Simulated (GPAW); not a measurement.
Records of electronic-structure calculations.

### Dielectric function and optical constants of ZnS

Symmetry: F-43m, No. 216, cubic system. Conventional cell: a = 5.404 Å, b = 5.404 Å, c = 5.404 Å, α = 90.00°, β = 90.00°, γ = 90.00°. Nearest to Zn lie 4 S at 2.34 Å. Nearest to S lie 4 Zn at 2.34 Å. Farther neighbours and most contacts between anions are not listed.

```
Zn S
1.0
     0.00000    2.70200    2.70200
     2.70200    0.00000    2.70200
     2.70200    2.70200    0.00000
Zn S
1 1
Direct
  0.75000 0.75000 0.75000
  0.00000 0.00000 0.00000
```

* method: DFT, PBE, plane-wave PAW (GPAW data sets), scalar-relativistic, RPA, optical limit (and 2 further levels or steps)
* program: GPAW 26.7.0
* settings of one run: response mesh 11×11×11, line width 0.2 eV, local field cutoff 60 eV, cutoff 500 eV, RPA kernel
* cost: 3 runs, 74 s in all on 1 thread of Arm Neoverse N1, shared host (the runs of this entry)
* notes: The database entry behind the starting cell differs from later determinations by our own check (about 0.1 % short). In this version of GPAW the matrix elements of the optical limit are incomplete, which can lower ε − 1 by up to a tenth where first-row anions or d states rule, and shift it by more in d metals. Excitons and phonon-assisted transitions are missing; PBE gaps are as a rule too small, which pulls the onset down and ε∞ up. Distinct maxima of Im ε, read by a parabola through the highest points, lie at 4.69 eV (6.0), 5.97 eV (9.3) and 7.98 eV (6.0).
* electronic dielectric constant ε∞, mean over x, y and z (by symmetry where fewer were run) (RPA): 5.59
* main peak of Im epsilon, first axis: 5.97 eV

At this level (PBE, RPA) ZnS has ε∞ = 5.59 and n = 2.39 at 1550 nm, and Im ε peaks at 6.0 eV. On the mesh the gap is 2.11 eV and the least direct gap 2.11 eV.

[Machine, clock and banner lines and Python warnings are left out of the logs.]

[Logs are printed without paths, hosts, clocks, repeated set-up lines and the standing remarks that a program may print on its own settings, such as how far it seeks lower states.]

[Hosts, paths, dates, database ids (printed as entryN), source tags and the programs' standing remarks are cut or masked in the printed files.]
